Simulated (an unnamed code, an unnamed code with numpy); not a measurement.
# MgO (Periclase): the band gap under zero-point and thermal motion, part 4 of 5

Wanted: the zero-point renormalisation and temperature dependence of the gap of MgO (Periclase).

unnamed code; DFT PBEsol, scalar-relativistic, plane waves, PAW.

So far. Step 12 (Displaced supercell, sign -1): The run ends at a pressure of 1.05 GPa. Step 14 (Phonons, q mesh 4×4×4): On this path the spectrum ends at 691 cm⁻¹ (at Γ). No branch goes imaginary on this path.

The database entry behind the starting cell differs from later determinations by our own check (about 0.1 % long), so it need not match the best structure at ambient conditions.

### Step 15. The crystal at rest, 128 atoms

System of this step: MgO (Periclase). The cell holds 128 atoms: 64 Mg and 64 O. Cell: a = 11.927 Å, b = 11.927 Å, c = 11.927 Å, α = 60.0°, β = 60.0°, γ = 60.0°. It derives from MgO, repeated 4×4×4.

File input.yaml:

```yaml
crystal:
  lattice:
    - [0.0, 8.434, 8.434]
    - [8.434, 0.0, 8.434]
    - [8.434, 8.434, 0.0]
  atoms:
    - { symbol: Mg, position: [0.0, 0.0, 0.0] }
    - { symbol: Mg, position: [0.25, 0.0, 0.0] }
    - { symbol: Mg, position: [0.5, 0.0, 0.0] }
    - { symbol: Mg, position: [0.75, 0.0, 0.0] }
    - { symbol: Mg, position: [0.0, 0.25, 0.0] }
    - { symbol: Mg, position: [0.25, 0.25, 0.0] }
    - { symbol: Mg, position: [0.5, 0.25, 0.0] }
    - { symbol: Mg, position: [0.75, 0.25, 0.0] }
    - { symbol: Mg, position: [0.0, 0.5, 0.0] }
    - { symbol: Mg, position: [0.25, 0.5, 0.0] }
    - { symbol: Mg, position: [0.5, 0.5, 0.0] }
    - { symbol: Mg, position: [0.75, 0.5, 0.0] }
    - { symbol: Mg, position: [0.0, 0.75, 0.0] }
    - { symbol: Mg, position: [0.25, 0.75, 0.0] }
    - { symbol: Mg, position: [0.5, 0.75, 0.0] }
    - { symbol: Mg, position: [0.75, 0.75, 0.0] }
    - { symbol: Mg, position: [0.0, 0.0, 0.25] }
    - { symbol: Mg, position: [0.25, 0.0, 0.25] }
    - { symbol: Mg, position: [0.5, 0.0, 0.25] }
    - { symbol: Mg, position: [0.75, 0.0, 0.25] }
    - { symbol: Mg, position: [0.0, 0.25, 0.25] }
    - { symbol: Mg, position: [0.25, 0.25, 0.25] }
    - { symbol: Mg, position: [0.5, 0.25, 0.25] }
    - { symbol: Mg, position: [0.75, 0.25, 0.25] }
    - { symbol: Mg, position: [0.0, 0.5, 0.25] }
    - { symbol: Mg, position: [0.25, 0.5, 0.25] }
    - { symbol: Mg, position: [0.5, 0.5, 0.25] }
    - { symbol: Mg, position: [0.75, 0.5, 0.25] }
    - { symbol: Mg, position: [0.0, 0.75, 0.25] }
    - { symbol: Mg, position: [0.25, 0.75, 0.25] }
[... 92 atom lines left out ...]
    - { symbol: O, position: [0.625, 0.625, 0.875] }
    - { symbol: O, position: [0.875, 0.625, 0.875] }
    - { symbol: O, position: [0.125, 0.875, 0.875] }
    - { symbol: O, position: [0.375, 0.875, 0.875] }
    - { symbol: O, position: [0.625, 0.875, 0.875] }
    - { symbol: O, position: [0.875, 0.875, 0.875] }
kpoints:
  mp_grid: { grid: [2, 2, 2] }
hamiltonian:
  xc: pbesol
scf:
  occupations: { method: gaussian, width: 0.01 }
  n_extra_bands: 32
output:
  stress: true
  eigenvalues: true
  eigenstates: { kpoints: [[0.0, 0.0, 0.0], [0.0, 0.0, 0.0]] }
```

Run with:

```console
$ dft run input.yaml --threads 8 --pin off --max-ram 16384MiB --backend cpu --events-out ev --progress --plain --runs-dir out
```

Numbers of over 12 decimals in the logs are rounded to 6 here.

Output:

```text
[...]
Crystal: 128 atoms, lattice volume = 1199.861 Å³
Basis set: ecut = 420 eV, 23409 PW (Γ)
Bands: 544, of which v1, the nominal top of the filled ones, is band 512 counted from 1 (511 counted from 0)
Symmetry: 3072 space group operations
[...]
k-points: 3 of 8
[...]
0.000000      -0.000000      -0.324885
  P = ⅓ Tr σ = -0.3249 GPa (-3.249 kbar)
--- Band table (eV) ---
  k-point 0: bands = [... 508 lower, 7.6287, 7.9701, 7.9701, 7.9701, 12.5703, 14.9281, 14.9281, 14.9281, ... 28 higher]
  k-point 1: bands = [... 508 lower, 7.8664, 7.8664, 7.8664, 7.8664, 13.4912, 13.4912, 15.0829, 15.0829, ... 28 higher]
  k-point 2: bands = [... 508 lower, 7.7869, 7.7869, 7.7869, 7.7869, 13.7901, 13.7901, 14.5704, 14.5704, ... 28 higher]
[key lines of the parts left out:]
SCF converged after 7 iterations
Free energy (F): -158455.763909 eV
Fermi energy:    10.270221 eV
```

Run time: 51 s. Hardware: 8 threads of Intel Xeon at 2.70GHz, shared host; peak memory 7.7 GiB.

From the run's Fermi level; bands 1 to 512 are filled. Levels at the listed points:

```csv
k1,k2,k3,band 510 (eV),band 511 (eV),band 512 (eV),band 513 (eV),band 514 (eV),band 515 (eV)
0,0,0,-2.3,-2.3,-2.3,2.3,4.658,4.658
0,0,0,-2.3,-2.3,-2.3,2.3,4.658,4.658
```

The run ends at a pressure of -0.32 GPa.

### Step 16. The gap's renormalisation, supercell 4×4×4

This step: DFT PBEsol, scalar-relativistic, plane waves, PAW (unnamed code with numpy post-processing).

This step gave:

```yaml
atoms: 128
zero_point_renormalisation: -198.1 meV
froehlich_term_left_out: -342 meV at 0 K: isotropic Froehlich term of the waves longer than the supercell, not in the shifts above
```

Fixed cell; edges from the mean electrostatic potential; means over the degenerate sets; no Froehlich term for waves longer than the supercell. Renormalisation, by row:

| T (K) | pairs of lines | gap shift (meV) | standard error (meV) | valence edge (meV) | conduction edge (meV) | potential energy (meV/atom) | harmonic value (meV/atom) | pressure change (GPa) |
| --- | --- | --- | --- | --- | --- | --- | --- | --- |
| 0 | 2 | -198.1 | 2.7 | 118 | -80.1 | 36.26 | 35.87 | 1.47 |
| 300 | 2 | -239.9 | 4.5 | 137.7 | -102.2 | 50.41 | 49.63 | 2.07 |
| 600 | 2 | -369.3 | 10.9 | 207.1 | -162.3 | 85.09 | 82.84 | 3.5 |

### Step 17. Another volume, V/V0 0.985

A slightly different volume, for the modes' and the gap's change with it.

This step: DFT PBEsol, scalar-relativistic, plane waves, PAW (unnamed code).

System of this step: MgO (Periclase). The structure is cubic, space group Fm-3m (No. 225). The conventional cell has a = 4.196 Å, b = 4.196 Å, c = 4.196 Å, α = 90.00°, β = 90.00°, γ = 90.00°. Mg has 6 O at 2.10 Å nearest. O has 6 Mg at 2.10 Å nearest. Farther neighbours and most contacts between anions are not listed.

File input.yaml:

```yaml
crystal:
  lattice:
    - [0.0, 2.0979043438, 2.0979043438]
    - [2.0979043438, 0.0, 2.0979043438]
    - [2.0979043438, 2.0979043438, 0.0]
  atoms:
    - { symbol: Mg, position: [0.0, 0.0, 0.0] }
    - { symbol: O, position: [0.5, 0.5, 0.5] }
kpoints:
  mp_grid: { grid: [12, 12, 12] }
hamiltonian:
  xc: pbesol
scf:
  occupations: { method: fixed }
output:
  forces: true
  stress: true
  eigenvalues: true
```

Output:

```text
[...]
Crystal: 2 atoms, lattice volume = 18.467 Å³
Basis set: ecut = 420 eV, 339 PW (Γ), exchange–correlation on 40×40×40 points (8 copies of the dense FFT grid, shifted against one another)
Bands: 12, of which v1, the nominal top of the filled ones, is band 8 counted from 1 (7 counted from 0)
Symmetry: 48 space group operations
[...]
k-points: 72 of 1728
[...]
SCF iter   1: F=—  HF=-2475.879600 eV  |F-HF|=—  |Δ(HF+E_count)|=         —  Δρ=1.48e-2  dr2=3.20e-2  ethr=1.77e-3  ⟨swp⟩=4.7  Hψ=4501  notcnv=0  defer=132
[...]
SCF iter   6: F=-2475.869807 eV  HF=-2475.869807 eV  |F-HF|=3.71e-10  |Δ(HF+E_count)|=   3.68e-8  Δρ=2.45e-6  dr2=2.87e-10  ethr=2.06e-10  ⟨swp⟩=4.9  Hψ=4254  notcnv=0
SCF 1 converged in 6 iterations: F = -2475.869807 eV  dr2 = 2.87e-10
[...]
SCF converged after 6 iterations
Free energy (F): -2475.869807 eV
[...]
Internal energy: -2475.869807 eV  (E = F + TS)
E sigma→0 (E₀):  -2475.869807 eV
Fermi energy:    8.158286 eV
[...]
--- Stress (GPa, compression-positive) ---
        2.114798      -0.000000      -0.000000
        0.000000       2.114798       0.000000
        0.000000       0.000000       2.114798
  P = ⅓ Tr σ = 2.1148 GPa (21.148 kbar)
--- Band table (eV; the first three rows and the last of 72) ---
  k-point 0: bands = [... 4 lower, -9.0961, 8.1583, 8.1583, 8.1583, 12.9046, 23.8979, 23.8979, 23.8979]
  k-point 1: bands = [... 4 lower, -9.0168, 7.6786, 8.1096, 8.1096, 13.3637, 22.9113, 24.0704, 24.0704]
  k-point 2: bands = [... 4 lower, -8.7923, 6.6191, 7.9790, 7.9790, 14.3308, 21.5299, 24.4799, 24.4799]
  k-point 71: bands = [... 4 lower, -7.4204, 5.1408, 5.1408, 6.3469, 19.7445, 19.7445, 20.3731, 23.7124]
```

The job ended after 0.49 s (8 threads; peak memory 0.3 GiB; 1.5 s of CPU time).

This step gave:

| Property | Result |
| --- | --- |
| free energy | -2475.8698 eV |
| pressure | 2.115 GPa |
| energy per atom | -1237.9349 eV |
| volume per atom | 9.233 Å³/atom |
| gap on the ground-state mesh | 4.746 eV |
| direct gap on the ground-state mesh | 4.746 eV |

The run ends at a pressure of 2.11 GPa.

### Step 18. Band edges at this volume, V/V0 0.985

input.yaml, the sections that differ from step 17:

```yaml
scf:
  occupations: { method: gaussian, width: 0.01 }
  n_extra_bands: 8
output:
  eigenvalues: true
  eigenstates: { kpoints: [[0.0, 0.0, 0.0], [0.0, 0.0, 0.0]] }
checkpoint:
  read: start.run
  write: ck
  compress: false
  write_wavefunctions: false
  write_every: 100000
# crystal, kpoints, hamiltonian: as in step 17
```

Output:

```text
[...]
Crystal: 2 atoms, lattice volume = 18.467 Å³
Basis set: ecut = 420 eV, 339 PW (Γ)
Bands: 16, of which v1, the nominal top of the filled ones, is band 8 counted from 1 (7 counted from 0)
Symmetry: 48 space group operations
[...]
k-points: 72 of 1728
[...]
SCF iter   6: F=-2475.869830 eV  HF=-2475.869830 eV  |F-HF|=0.00e0  |Δ(HF+E_count)|=    0.00e0  Δρ=2.08e-9  dr2=3.55e-16  ethr=1.00e-12  ⟨swp⟩=1.0  Hψ=2592  notcnv=0
SCF 1 converged in 6 iterations: F = -2475.869830 eV  dr2 = 3.55e-16
[...]
SCF converged after 6 iterations
Free energy (F): -2475.869830 eV
[...]
Internal energy: -2475.869830 eV  (E = F + TS)
E sigma→0 (E₀):  -2475.869830 eV
Fermi energy:    10.531496 eV
[...]
--- Band table (eV; the first three rows and the last of 72) ---
  k-point 0: bands = [... 4 lower, -9.0961, 8.1583, 8.1583, 8.1583, 12.9047, 23.8980, 23.8980, 23.8980, ... 4 higher]
  k-point 1: bands = [... 4 lower, -9.0168, 7.6786, 8.1095, 8.1095, 13.3638, 22.9114, 24.0705, 24.0705, ... 4 higher]
  k-point 2: bands = [... 4 lower, -8.7923, 6.6191, 7.9790, 7.9790, 14.3308, 21.5299, 24.4800, 24.4800, ... 4 higher]
  k-point 71: bands = [... 4 lower, -7.4205, 5.1408, 5.1408, 6.3469, 19.7446, 19.7446, 20.3731, 23.7125, ... 4 higher]
```

Elapsed: 0.66 s, on 8 threads; peak memory 0.3 GiB; 2 s of CPU time.

From the run's Fermi level; bands 1 to 8 are filled. Levels at the listed points:

| k1 | k2 | k3 | band 6 (eV) | band 7 (eV) | band 8 (eV) | band 9 (eV) | band 10 (eV) | band 11 (eV) |
| --- | --- | --- | --- | --- | --- | --- | --- | --- |
| 0 | 0 | 0 | -2.373 | -2.373 | -2.373 | 2.373 | 13.37 | 13.37 |
| 0 | 0 | 0 | -2.373 | -2.373 | -2.373 | 2.373 | 13.37 | 13.37 |

### Step 19. Phonons, q mesh 4×4×4, V/V0 0.985

input.yaml, the sections that differ from step 18:

```yaml
scf:
  occupations: { method: fixed }
output:
  eigenvalues: true
phonons:
  method: dfpt
  qmesh: [4, 4, 4]
  temperatures: { t_max: 1000, t_step: 50 }
  qpath:
    path:
      - [[0.0, 0.0, 0.0], [0.5, 0.0, 0.5], [0.625, 0.25, 0.625]]
      - [[0.375, 0.375, 0.75], [0.0, 0.0, 0.0], [0.5, 0.5, 0.5], [0.5, 0.25, 0.75], [0.5, 0.0, 0.5]]
    npoints: 10
# crystal, kpoints, hamiltonian: as in step 18
# checkpoint: removed
```

Output:

```text
[...]
Crystal: 2 atoms, lattice volume = 18.467 Å³
Basis set: ecut = 420 eV, 339 PW (Γ), exchange–correlation on 40×40×40 points (8 copies of the dense FFT grid, shifted against one another)
Bands: 12, of which v1, the nominal top of the filled ones, is band 8 counted from 1 (7 counted from 0)
Symmetry: 48 space group operations
k-points: 72 of 1728
[...]
optical modes at Γ + LO–TO along q̂ = [0.0000, 1.0000, 0.0000]:
      ω (cm⁻¹)  modes    IR ((D/Å)²/amu)
        399.75      2            18.6491
        702.29      1             9.3246
  optical modes at Γ + LO–TO along q̂ = [0.0000, 0.0000, 1.0000]:
      ω (cm⁻¹)  modes    IR ((D/Å)²/amu)
        399.75      2            18.6491
        702.29      1             9.3246
--- Phonons (arbitrary-q DFPT): 8 irreducible q on the 4×4×4 mesh ---
[...]
interpolated dispersion: 63 rows × 6 modes
[...]
[key lines of the parts left out:]
SCF converged after 7 iterations
Free energy (F): -2475.869807 eV
Fermi energy:    8.158290 eV
```

The job ended after 50 s (8 threads; peak memory 1.2 GiB).

LO-TO term included. Phonon branches along the path, in cm⁻¹:

```csv
point,branch 1,branch 2,branch 3,branch 4,branch 5,branch 6
Γ,0,0,0,400,400,702
halfway,215,215,329,424,424,613
X,287,287,423,449,449,543
halfway,289,318,417,440,461,537
U,294,384,398,417,489,519
jump to K,294,384,398,417,489,519
halfway,217,254,352,374,434,634
Γ,0,0,0,400,400,702
halfway,184,184,325,390,390,669
L,279,279,362,362,544,564
halfway,296,328,392,440,478,541
W,347,374,374,440,497,497
halfway,317,319,411,446,462,531
X,287,287,423,449,449,543
```

The phonon branches as a text plot (rows in cm⁻¹):

```
    688 |***                      **********
    658 |   *                    *          **
    629 |    **                 *             *
    600 |      **              *               **
    571 |        *           **                  ***
    541 |         *******   *                    *******      ***
    512 |                ***                    *   **  ** ***
    483 |               *** *                  *      * *****
    454 |         ******     ***                      **  *******
    424 |   ******************* ****          *      *  **    ***
    395 |***     *       ****  *  ************     ***** * ***
    366 |       *        * *******           ********   ****
    337 |      *        *    **             *         ** *****
    307 |              * ***   * *                  *****     **
    278 |    **   *******   ***            *    ******         **
    249 |       **             ** **          **
    219 |   *  *                **           *
    190 |    **                  *        * *
    161 |  *                      ***      *
    132 |   *                     **     **
    102 |  *                        *
     73 | *                          *  **
     44 | *                          *  *
     15 |*                            **
         Γ           X  U|K            Γ         L        W     X
```

The highest branch reaches 702 cm⁻¹ on this path, at Γ. No branch goes imaginary on this path.

### Step 20. Another volume, V/V0 1.015

A slightly different volume, for the modes' and the gap's change with it.

The cell differs from the one that the last finished run ended in (a 2.967 → 2.997 Å, b 2.967 → 2.997 Å, c 2.967 → 2.997 Å).

input.yaml, the sections that differ from step 19:

```yaml
crystal:
  lattice:
    - [0.0, 2.1189902224, 2.1189902224]
    - [2.1189902224, 0.0, 2.1189902224]
    - [2.1189902224, 2.1189902224, 0.0]
  atoms:
    - { symbol: Mg, position: [0.0, 0.0, 0.0] }
    - { symbol: O, position: [0.5, 0.5, 0.5] }
output:
  forces: true
  stress: true
  eigenvalues: true
# kpoints, hamiltonian, scf: as in step 19
# phonons: removed
```

Output:

```text
[...]
Crystal: 2 atoms, lattice volume = 19.029 Å³
Basis set: ecut = 420 eV, 339 PW (Γ), exchange–correlation on 48×48×48 points (8 copies of the dense FFT grid, shifted against one another)
Bands: 12, of which v1, the nominal top of the filled ones, is band 8 counted from 1 (7 counted from 0)
Symmetry: 48 space group operations
[...]
k-points: 72 of 1728
[...]
--- Band table (eV; the first three rows and the last of 72) ---
  k-point 0: bands = [... 4 lower, -9.3136, 7.7876, 7.7876, 7.7876, 12.2465, 23.3591, 23.3591, 23.3591]
  k-point 1: bands = [... 4 lower, -9.2385, 7.3097, 7.7409, 7.7409, 12.7088, 22.3800, 23.5238, 23.5238]
  k-point 2: bands = [... 4 lower, -9.0261, 6.2709, 7.6169, 7.6169, 13.6777, 20.9991, 23.9082, 23.9082]
  k-point 71: bands = [... 4 lower, -7.7314, 4.8628, 4.8628, 6.0305, 19.1717, 19.1717, 19.6444, 22.9494]
[key lines of the parts left out:]
SCF converged after 6 iterations
Free energy (F): -2475.868750 eV
Fermi energy:    7.787633 eV
P = ⅓ Tr σ = -2.5729 GPa (-25.729 kbar)
```

Wall time 0.66 s (8 threads); peak memory 0.31 GiB.

Numbers from this step:

| Property | Result |
| --- | --- |
| free energy | -2475.8687 eV |
| pressure | -2.573 GPa |
| energy per atom | -1237.9344 eV |
| volume per atom | 9.515 Å³/atom |
| gap on the ground-state mesh | 4.459 eV |
| direct gap on the ground-state mesh | 4.459 eV |

Between step 17 and this run (V/V0 1.015) the value for the gap on the ground-state mesh moves from 4.75 eV to 4.46 eV.

### Step 21. Band edges at this volume, V/V0 1.015

input.yaml, the sections that differ from step 20:

```yaml
scf:
  occupations: { method: gaussian, width: 0.01 }
  n_extra_bands: 8
output:
  eigenvalues: true
  eigenstates: { kpoints: [[0.0, 0.0, 0.0], [0.0, 0.0, 0.0]] }
checkpoint:
  read: start.run
  write: ck
  compress: false
  write_wavefunctions: false
  write_every: 100000
# crystal, kpoints, hamiltonian: as in step 20
```

Output:

```text
[...]
Crystal: 2 atoms, lattice volume = 19.029 Å³
Basis set: ecut = 420 eV, 339 PW (Γ)
Bands: 16, of which v1, the nominal top of the filled ones, is band 8 counted from 1 (7 counted from 0)
Symmetry: 48 space group operations
[...]
k-points: 72 of 1728
[...]
--- Band table (eV; the first three rows and the last of 72) ---
  k-point 0: bands = [... 4 lower, -9.3136, 7.7877, 7.7877, 7.7877, 12.2465, 23.3591, 23.3591, 23.3591, ... 4 higher]
  k-point 1: bands = [... 4 lower, -9.2384, 7.3097, 7.7409, 7.7409, 12.7088, 22.3800, 23.5238, 23.5238, ... 4 higher]
  k-point 2: bands = [... 4 lower, -9.0261, 6.2710, 7.6169, 7.6169, 13.6777, 20.9991, 23.9082, 23.9082, ... 4 higher]
  k-point 71: bands = [... 4 lower, -7.7314, 4.8629, 4.8629, 6.0305, 19.1717, 19.1717, 19.6444, 22.9494, ... 4 higher]
[key lines of the parts left out:]
SCF converged after 6 iterations
Free energy (F): -2475.868761 eV
Fermi energy:    10.017095 eV
```

The job ended after 0.86 s (8 threads; peak memory 0.31 GiB; 2.5 s of CPU time).

Numbers from this step:

| Quantity | Value |
| --- | --- |
| free energy | -2475.8688 eV |

(Part 4 of 5 ends here.)

[Launcher and loader lines and one remark on files are left out of these logs.]

[Logs are printed without paths, hosts, clocks, repeated set-up lines and the standing remarks that a program may print on its own settings, such as how far it seeks lower states.]

[Hosts, paths, dates, database ids (printed as entryN), source tags and the programs' standing remarks are cut or masked in the printed files.]
